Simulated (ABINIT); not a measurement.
Records of electronic-structure calculations.

## Ag (Silver): electron-phonon coupling

It takes space group Fm-3m (No. 225, cubic). The conventional cell has a = 4.002 Å, b = 4.002 Å, c = 4.002 Å, α = 90.00°, β = 90.00°, γ = 90.00°. Nearest to Ag lie 12 Ag at 2.83 Å.

```xyz
1
Lattice="0.0000 2.0011 2.0011 2.0011 0.0000 2.0011 2.0011 2.0011 0.0000" Properties=species:S:1:pos:R:3 pbc="T T T"
Ag    0.0000    0.0000    0.0000
```

- method: DFT LDA, scalar-relativistic, plane waves, PseudoDojo norm-conserving pseudopotentials
- program: ABINIT 10.8.3
- settings of one run: cutoff 39 Ha, 12×12×12 k-mesh, nonlocal form Legendre, Gaussian occupations, smearing width 0.01 Ha, tolvrs 1.00e-10, 4×4×4 q-mesh
- notes: The program’s warnings: ASR/=0 not allowed with q/=0 => ASR reset to 0 locally 
. The base run prints -0.74 GPa, mostly the error of a finite basis; the relaxation, with a smoothed and higher cutoff, had brought the cell to rest. These are harmonic frequencies at zero temperature: anharmonic shifts and linewidths and thermal expansion are left out. In a metal the frequencies hang on the k mesh and the smearing, most of all near Kohn anomalies.
- space group after relaxation: Fm-3m
- volume per atom: 16.0 Å³
- q mesh: 4×4×4
- lowest mode on the q mesh (acoustic ones at the zone centre apart): 56.0 cm⁻¹
- zero-point energy per atom: 22.5 meV
- heat capacity at 300 K: 24.2 J/(mol atoms K)
- vibrational entropy at 300 K: 40.4 J/(mol atoms K)
- electron-phonon coupling constant: 0.166
- logarithmic mean frequency weighted by the coupling: 171 K
- density of states at the Fermi level: 0.258 states/eV/cell
- imaginary modes on the q mesh: none

These meshes don't fix the electron-phonon coupling of Ag (Silver): λ on the q mesh runs from 0.075 to 0.17 with the way of summing, weak coupling throughout. Ag (Silver) is dynamically stable on the 4×4×4 mesh; its spectrum reaches 190 cm⁻¹.

Wall times in the study that this comes from, which may hold more runs than are used here (ABINIT, LDA, Ag, 1 atom), on shared hosts:

| run | k-mesh | cutoff | q-mesh | hardware | runs | wall time |
| --- | --- | --- | --- | --- | --- | --- |
| single point | 8×8×8 | 39 Ha | – | 16 MPI ranks of Arm Neoverse V2 | 1 | 2.1 s |
| relax cell and atoms | 12×12×12 | 48 Ha | – | 16 MPI ranks of Arm Neoverse V2 | 1 | 28 s |
| single point | 12×12×12 | 39 Ha | – | 16 MPI ranks of Arm Neoverse V2 | 1 | 3.4 s |
| zone-centre linear response | 12×12×12 | 39 Ha | – | 16 MPI ranks of Arm Neoverse V2 | 1 | 7.7 s |
| phonons by linear response | 12×12×12 | 39 Ha | 4×4×4 | 16 MPI ranks of Arm Neoverse V2 | 1 | 8 min |
| phonon dispersion | 12×12×12 | 39 Ha | 4×4×4 | 1 thread of Arm Neoverse V2 | 1 | 0.54 s |
| phonon density of states | 12×12×12 | 39 Ha | 4×4×4 | 1 thread of Arm Neoverse V2 | 1 | 0.64 s |
| non-self-consistent bands | 24×24×24 | 39 Ha | – | 16 MPI ranks of Arm Neoverse V2 | 1 | 7.6 s |
| electron-phonon coupling | 24×24×24 | 39 Ha | 4×4×4 | 16 MPI ranks of Arm Neoverse V2 | 3 | 14 to 37 s each |

Each time is that of one step. Some steps read the files of earlier runs, which need not all be listed here.

[Host names and launcher messages were left out of these logs when they were recorded.]

[Logs are printed without paths, hosts, clocks, repeated set-up lines and the standing remarks that a program may print on its own settings, such as how far it seeks lower states.]

[Hosts, paths, dates, database ids (printed as entryN), source tags and the programs' standing remarks are cut or masked in the printed files.]
